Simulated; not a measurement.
# V_C (site 1) in SiC (P6_3mc), charge 0, part 2 of 2

Wanted: the geometry of V_C (site 1) at charge 0 in SiC (P6_3mc), and the states that it brings. We take a cell of 108 host atoms with 1 C taken out.

Plane-wave PAW DFT, r2SCAN and HSE06; relaxation and single points of a defect supercell.

So far: Starting point; Relaxation, r2SCAN.

In doubt: a hybrid run on one k-point, which bears on gaps, levels and energies.

### 3. Relaxing the atoms, HSE06

Level of this step: plane-wave PAW DFT, HSE06; relaxation of all atoms of a supercell; PAW set soft_1.

A change of functional changes the forces, most of all where a carrier localises, so the structure is relaxed again under HSE06.

Input file q0.hrelax/input.yaml:

```yaml
crystal:
  checkpoint: "../q0.relax.run"
  host: checkpoint
basis:
  ecutwfc: 420
  xc_grid: 2
hamiltonian:
  xc: hse06
  pseudopotentials: { kind: paw, paw: { folder: soft_1 } }
kpoints:
  mp_grid: { grid: [1, 1, 1], shift: [0.25, 0.25, 0.25] }
scf:
  occupations: { method: fixed }
  max_iter: 80
output:
  forces: true
  charged_corrections:
    epsilon: [7.09, 7.09, 7.35]
    static_epsilon: [10.43, 10.43, 10.95]
    defect_position: [0.555556, 0.444444, 0.541529]
relax:
  f_tol: 0.03
  max_steps: 40
  escape_saddle: false
checkpoint:
  write: "../q0.hrelax.run"
  compress: false
  write_wavefunctions: true
  write_every: 100000
```

Run with:

```sh
dft run input.yaml --threads 8 --pin off --max-ram 18841MiB --backend cpu --events-out ev --progress --plain --runs-dir out
```

Numbers of over 12 decimals in the logs are rounded to 6 here.

The program printed:

```text
[...]
Warning: kpoints.mp_grid.shift: disabling space-group detection — at a shift other than 0 and half a step a hybrid functional's run that is held to the crystal's symmetry can end above its lowest state, and by default nothing tells of it, so the full k-mesh [...]
crystal.checkpoint: the structure is that of <dir>, a `relax` run, at its step 7: its result, under r2scan at a charge of 0 e; 107 atoms read, 0 with a starting moment; this deck's functional is hse06; no density is read with it (checkpoint.read); [...]
exact exchange: scf.exx.singularity resolves to wigner_seitz, which cuts the screened interaction at the faces of the exchange supercell's Wigner-Seitz cell, so that each pair interacts once, at the shortest of its separations (the periodic images that this [...]
[...]
davidson cushion auto → on  (no smearing: the cushion is to keep the highest requested band from converging to the state above it; pin scf.eigensolver.cushion to override)
Crystal: 107 atoms, lattice volume = 1116.095 Å³
Basis set: ecut = 420 eV, 21747 PW (Γ), exchange–correlation on 128×128×216 points (8 copies of the dense FFT grid, shifted against one another)
Bands: 321, of which v1, the nominal top of the filled ones, is band 214 counted from 1 (213 counted from 0)
Symmetry: 1 space group operations
k-points: 1
[...]
SCF iter   1: F=—  HF=-47733.070831 eV  |F-HF|=—  |Δ(HF+E_count)|=         —  Δρ=1.36e-1  dr2=2.55e2  ethr=1.00e-1  ⟨swp⟩=5.0  Hψ=1271  notcnv=0
[...]
SCF iter  14: F=-47655.663132 eV  HF=-47655.663132 eV  |F-HF|=7.12e-9  |Δ(HF+E_count)|=   1.53e-7  Δρ=1.85e-6  dr2=3.57e-8  ethr=1.30e-10  ⟨swp⟩=4.0  Hψ=816  notcnv=0
SCF 1 converged in 14 iterations: F = -47655.663132 eV  dr2 = 3.57e-8
[...]
Exchange kernel: α = 0.2500, screened, ω = 0.2079 Å⁻¹, Wigner–Seitz truncation, v(0) = 889.3180 eV·Å³, q-mesh 1×1×1, nearest image of the exchange supercell L = 9.24 Å, pair-density grid 40×40×72, without the augmentation charges, whose exchange is taken in [...]
Frozen-core exchange: fock
[...]
SCF iter   8: F=-47689.749960 eV  HF=-47689.749963 eV  |F-HF|=3.38e-6  |Δ(HF+E_count)|=   6.45e-5  Δρ=1.64e-5  dr2=1.67e-5  ethr=5.18e-8  ⟨swp⟩=3.0  Hψ=799  notcnv=0
SCF 2 stopped early in 8 iterations: F = -47689.749960 eV  dr2 = 1.67e-5
  Residual-converged pass: ⟨swp⟩=4.0  Hψ=977  notcnv=0  max |occ|·‖R‖ = 6.2e-6 eV (tolerance 6.7e-6 eV)  dr2=1.64e-5  dr2_onsite=6.00e-8  max |Δocc| = 0.0e0
hybrid outer 1: dexx = +1.449e-1 eV, tail = 5.52e-5 eV
SCF iter   1: F=—  HF=-47689.749175 eV  |F-HF|=—  |Δ(HF+E_count)|=         —  Δρ=1.58e-5  dr2=6.75e-6  ethr=6.45e-8  ⟨swp⟩=6.0  Hψ=833  notcnv=0
[...]
SCF iter   5: F=-47689.749176 eV  HF=-47689.749176 eV  |F-HF|=1.96e-10  |Δ(HF+E_count)|=   2.18e-8  Δρ=9.50e-7  dr2=1.13e-8  ethr=2.90e-11  ⟨swp⟩=3.0  Hψ=771  notcnv=0
SCF 3 converged in 5 iterations: F = -47689.749176 eV  dr2 = 1.13e-8
[...]
hybrid outer 2: dexx = +8.052e-7 eV, tail = 2.54e-8 eV, Δε = 5.10e-4 eV (about 1.39e-5 eV left of the loop's levels), ΔF = 2.93e-3 eV/Å (tail 3.83e-4)
relax step   1: F+E_penalty+E_count = -47689.74917567 eV  Δ(F+E_penalty+E_count) = +0.000e0 eV  max|allowed force component| = 7.243e-2 eV/Å  Δτ_max = 0.0000 Å  (27 SCF iters, accepted)
[...]
SCF iter  10: F=-47689.750212 eV  HF=-47689.750212 eV  |F-HF|=1.15e-7  |Δ(HF+E_count)|=   1.53e-6  Δρ=7.51e-6  dr2=5.64e-7  ethr=8.19e-10  ⟨swp⟩=3.0  Hψ=787  notcnv=0
SCF 4 stopped early in 10 iterations: F = -47689.750212 eV  dr2 = 5.64e-7
[...]
hybrid outer 1: dexx = +3.625e-3 eV, tail = 2.03e-6 eV
SCF iter   1: F=—  HF=-47689.750193 eV  |F-HF|=—  |Δ(HF+E_count)|=         —  Δρ=5.16e-6  dr2=3.00e-7  ethr=2.37e-9  ⟨swp⟩=7.0  Hψ=795  notcnv=0
SCF iter   2: F=-47689.750193 eV  HF=-47689.750193 eV  |F-HF|=1.42e-8  |Δ(HF+E_count)|=   5.55e-8  Δρ=9.03e-7  dr2=2.68e-8  ethr=6.30e-11  ⟨swp⟩=5.0  Hψ=921  notcnv=0
SCF 5 converged in 2 iterations: F = -47689.750193 eV  dr2 = 2.68e-8
[...]
relax step   2: F+E_penalty+E_count = -47689.75019314 eV  Δ(F+E_penalty+E_count) = -1.017e-3 eV  max|allowed force component| = 2.627e-2 eV/Å  Δτ_max = 0.0058 Å  (12 SCF iters, accepted)
hybrid SCF converged: 2 outer / 12 inner (+0 warm-up), last move |dexx| = 5.40e-8 eV, tail = 5.40e-8 eV
Stability not checked: this state was not tested for a lower state beside it, because the functional holds exact exchange (a hybrid, or Hartree-Fock), whose exchange loop this test does not read (fock_operator; see scf.lower_state_search)
Free energy (F): -47689.750193 eV
[...]
Internal energy: -47689.750193 eV  (E = F + TS)
E sigma→0 (E₀):  -47689.750193 eV
Fermi energy:    9.869220 eV
[...]
--- Forces (eV/Å), atoms counted from 1 ---
  atom   1  Si     0.00112276     0.00079201     0.00313636
  atom   2  Si     0.00162437    -0.01175009    -0.00127500
  [... 20 atoms left out ...]
  atom  23  C      0.00614027    -0.01116200    -0.00119201
  [... 23 atoms left out ...]
  atom  47  C     -0.00986390     0.01051616     0.00487374
  [... 3 atoms left out ...]
  atom  51  Si     0.00512222     0.01036041     0.00757718
  [... 1 atom left out ...]
  atom  53  Si    -0.00917452     0.00929203    -0.01691330
  [... 2 atoms left out ...]
  atom  56  C      0.00119751    -0.00031711     0.02626472
  [... 13 atoms left out ...]
  atom  70  C      0.01077497    -0.02118560     0.00577905
  [... 17 atoms left out ...]
  atom  88  Si     0.00318519     0.00077437    -0.00918257
  [... 3 atoms left out ...]
  atom  92  C     -0.01911276    -0.00930225    -0.01079577
  [... 1 atom left out ...]
  atom  94  C      0.00261090    -0.00250622    -0.00399478
  [... 5 atoms left out ...]
  atom 100  Si    -0.00285887     0.00181018    -0.00108777
  [... 7 atoms left out ...]
  max |Σ_I F_I| component: 7.30e-5 eV/Å
--- Band table (eV) ---
[...]
guard bands above this table: 30 of the run's 321 bands. The solve was not asked for them (output.publish_guard_bands: true or output.eigenvalues: true publishes all)
--- Relaxed structure (2 steps of the walk, 2 accepted, 0 SCFs on fresh bases) ---
  F+E_penalty+E_count = -47689.75019314 eV   max|allowed force component| = 2.627e-2 eV/Å
  atoms:
    - { symbol: Si, position: [0.108654, 0.220749, 0.833013] }
    - { symbol: Si, position: [0.227400, 0.116566, 0.335545] }
    [... 20 atoms left out ...]
    - { symbol: C, position: [0.219595, 0.446465, 0.543159] }
    [... 23 atoms left out ...]
    - { symbol: C, position: [0.558504, 0.124323, 0.540803] }
    [... 3 atoms left out ...]
    - { symbol: Si, position: [0.525278, 0.427764, 0.661137] }
    [... 1 atom left out ...]
    - { symbol: Si, position: [0.334893, 0.333839, 0.515040] }
    [... 2 atoms left out ...]
    - { symbol: C, position: [0.342914, 0.339446, 0.382193] }
    [... 13 atoms left out ...]
    - { symbol: C, position: [0.558938, 0.770892, 0.540675] }
    [... 17 atoms left out ...]
    - { symbol: Si, position: [0.680085, 0.356601, 0.495045] }
    [... 3 atoms left out ...]
    - { symbol: C, position: [0.761932, 0.547597, 0.700871] }
    [... 1 atom left out ...]
    - { symbol: C, position: [0.895414, 0.449834, 0.540636] }
    [... 5 atoms left out ...]
    - { symbol: Si, position: [0.681019, 0.661144, 0.494211] }
    [... 7 atoms left out ...]
```

It took 6 min on 8 threads of Arm Neoverse V2, shared host; peak memory 3.4 GiB.

Relaxation path:

| step | energy less that of the first step (eV) | largest force component (eV/Å) |
| --- | --- | --- |
| 1 | 0.0000 | 0.0724 |
| 2 | -0.0010 | 0.0263 |

The largest force component ends at 0.0263 eV/Å, within the tolerance of 0.03 eV/Å. The energy fell by 0.00 eV.

Neighbours of the ideal centre at the end:

| atom | distance (Å) |
| --- | --- |
| Si53 | 1.810 |
| Si51 | 1.823 |
| Si88 | 1.846 |
| Si100 | 1.882 |
| C92 | 2.919 |
| C56 | 2.947 |
| C47 | 2.970 |
| C70 | 3.000 |

### 4. Single point

This run also reports how far each state near the gap is spread.

Input file q0.hybq/input.yaml:

```yaml
crystal:
  checkpoint: "../q0.hrelax.run"
  host: checkpoint
basis:
  ecutwfc: 420
  xc_grid: 2
hamiltonian:
  xc: hse06
  pseudopotentials: { kind: paw, paw: { folder: soft_1 } }
kpoints:
  mp_grid: { grid: [1, 1, 1], shift: [0.25, 0.25, 0.25] }
scf:
  occupations: { method: fixed }
  max_iter: 80
output:
  forces: true
  charged_corrections:
    epsilon: [7.09, 7.09, 7.35]
    static_epsilon: [10.43, 10.43, 10.95]
    defect_position: [0.555556, 0.444444, 0.541529]
  eigenvalues: true
  eigenstates: { localisation: true }
  populations: true
checkpoint:
  read: "../q0.hrelax.run"
  write: "../q0.hybq.run"
  compress: false
  write_wavefunctions: false
  write_every: 100000
```

The program printed:

```text
[...]
Crystal: 107 atoms, lattice volume = 1116.095 Å³
Basis set: ecut = 420 eV, 21747 PW (Γ), exchange–correlation on 128×128×216 points (8 copies of the dense FFT grid, shifted against one another)
Bands: 321, of which v1, the nominal top of the filled ones, is band 214 counted from 1 (213 counted from 0)
Symmetry: 1 space group operations
k-points: 1
[...]
Stability of the state it starts from, as read at its close in the unpolarized treatment: not read, because the functional holds exact exchange (a hybrid, or Hartree-Fock), whose exchange loop this test does not read (fock_operator)
[...]
Frozen-core exchange: fock
[...]
SCF iter   2: F=-47689.750193 eV  HF=-47689.750193 eV  |F-HF|=1.46e-8  |Δ(HF+E_count)|=  8.08e-10  Δρ=7.09e-7  dr2=1.73e-8  ethr=3.93e-12  ⟨swp⟩=4.0  Hψ=997  notcnv=0
SCF 1 converged in 2 iterations: F = -47689.750193 eV  dr2 = 1.73e-8
[...]
atom  70  C      0.01085548    -0.02121766     0.00581430
  [... 17 atoms left out ...]
  atom  88  Si     0.00320860     0.00087058    -0.00925634
  [... 3 atoms left out ...]
  atom  92  C     -0.01922015    -0.00937856    -0.01086161
  [... 1 atom left out ...]
  atom  94  C      0.00279510    -0.00251580    -0.00404730
  [... 5 atoms left out ...]
  atom 100  Si    -0.00276384     0.00176328    -0.00113365
[...]
max |Σ_I F_I| component: 1.74e-5 eV/Å
--- Band table (eV) ---
[...]
--- Löwdin populations: 107 sites ---
  site symbol       q [e]
     0     Si      2.9592
     1     Si      2.9719
[...]
22      C      4.9436
[...]
46      C      4.9048
[...]
50     Si      3.2575
  [... 1 atom left out ...]
    52     Si      3.2916
[...]
55      C      4.9100
[...]
69      C      4.8998
  [... 17 atoms left out ...]
    87     Si      3.2432
  [... 3 atoms left out ...]
    91      C      4.9064
  [... 1 atom left out ...]
    93      C      4.9432
  [... 5 atoms left out ...]
    99     Si      3.2958
  [... 7 atoms left out ...]
  spilling = 0.010043 (of n_electrons = 428.000000)
[key lines of the parts left out:]
Free energy (F): -47689.750193 eV
Fermi energy:    9.869216 eV
```

The job ended after 2.3 min (8 threads; peak memory 3.8 GiB; 18 min of CPU time).

The column dr2 measures how far the density is from self-consistency, as an energy; F and HF (Harris–Foulkes) agree once it is small.

States next to the filling edge at the first k-point, on the run's own zero (eigenstates.tsv). The participation number counts the atoms that a state is spread over, of 107; bands count from 0.

| spin | band | energy (eV) | occupation | participation | largest share on | share |
| --- | --- | --- | --- | --- | --- | --- |
| both | 208 | 8.113 | 2.00 | 70.1 | C67 | 0.03 |
| both | 209 | 8.208 | 2.00 | 78.4 | C7 | 0.02 |
| both | 210 | 8.296 | 2.00 | 71.0 | C81 | 0.03 |
| both | 211 | 8.333 | 2.00 | 71.6 | C78 | 0.03 |
| both | 212 | 8.473 | 2.00 | 77.5 | C10 | 0.02 |
| both | 213 | 9.869 | 2.00 | 13.0 | Si100 | 0.15 |
| both | 214 | 11.801 | 0.00 | 15.3 | Si88 | 0.16 |
| both | 215 | 12.041 | 0.00 | 22.9 | Si53 | 0.13 |
| both | 216 | 12.329 | 0.00 | 85.9 | Si88 | 0.03 |
| both | 217 | 12.382 | 0.00 | 83.8 | Si53 | 0.04 |
| both | 218 | 12.566 | 0.00 | 82.7 | Si51 | 0.03 |

Under HSE06 at one point at (¼, ¼, ¼), the highest filled state is spread over 13 of 107 atoms, and the lowest empty one, 1.93 eV above it, is spread over 15 of 107 atoms.

Löwdin populations of the atoms near the centre, and their excess over far atoms of the same element, which can also hold differences between inequivalent host sites (the log counts sites from 0):

| atom | distance from the centre (Å) | electrons | excess |
| --- | --- | --- | --- |
| Si53 | 1.81 | 3.292 | 0.323 |
| Si51 | 1.82 | 3.257 | 0.289 |
| Si88 | 1.85 | 3.243 | 0.275 |
| Si100 | 1.88 | 3.296 | 0.327 |
| C92 | 2.92 | 4.906 | -0.046 |
| C56 | 2.95 | 4.910 | -0.042 |
| C47 | 2.97 | 4.905 | -0.047 |
| C70 | 3.00 | 4.900 | -0.052 |

### 5. Outcome

```
charge                                                                 : 0
total moment                                                           : none, the run has no spin polarisation
energy gained in the first finished relaxation of this state as set up : 4.24 eV, from the randomly displaced start
largest displacement from the ideal sites (HSE06)                      : 0.25 Å, counted against the far atoms
atoms nearest to the centre (HSE06)                                    : Si 1.81, Si 1.82, Si 1.85, Si 1.88, C 2.92, C 2.95, C 2.97, C 3.00 Å
highest filled state at the first k-point                              : spread over 13 of 107 atoms
lowest empty state at the first k-point                                : 1.93 eV above it, spread over 15 of 107 atoms
```

At charge 0 the cell relaxes by 4.24 eV from its start (a figure that depends in part on that start) in its first finished relaxation; after the last one (HSE06) atoms stand up to 0.25 Å from the ideal sites; at the first k-point the highest filled state is spread over 13 of 107 atoms and the lowest empty one lies 1.93 eV above it. The energy fell by 4.241 eV from the randomly displaced start; against the sites as typed, Si51 ends farthest off, by 0.25 Å, once the mean shift is taken out. Under HSE06, first to last step the energy falls by 0.001 eV; the largest move, 0.006 Å, is that of C56. Limits: one k-point off the zone centre stands for the whole zone.

[Logs are printed without paths, hosts, clocks, repeated set-up lines and the standing remarks that a program may print on its own settings, such as how far it seeks lower states.]

[Hosts, paths, dates, database ids (printed as entryN), source tags and the programs' standing remarks are cut or masked in the printed files.]

[A defect's name tells the site on which it was built; relaxed atoms can leave that site.]

[For some hosts the program warned that the k-mesh of the response run may be too coarse for force constants and the static dielectric constant; such warnings are not shown here.]
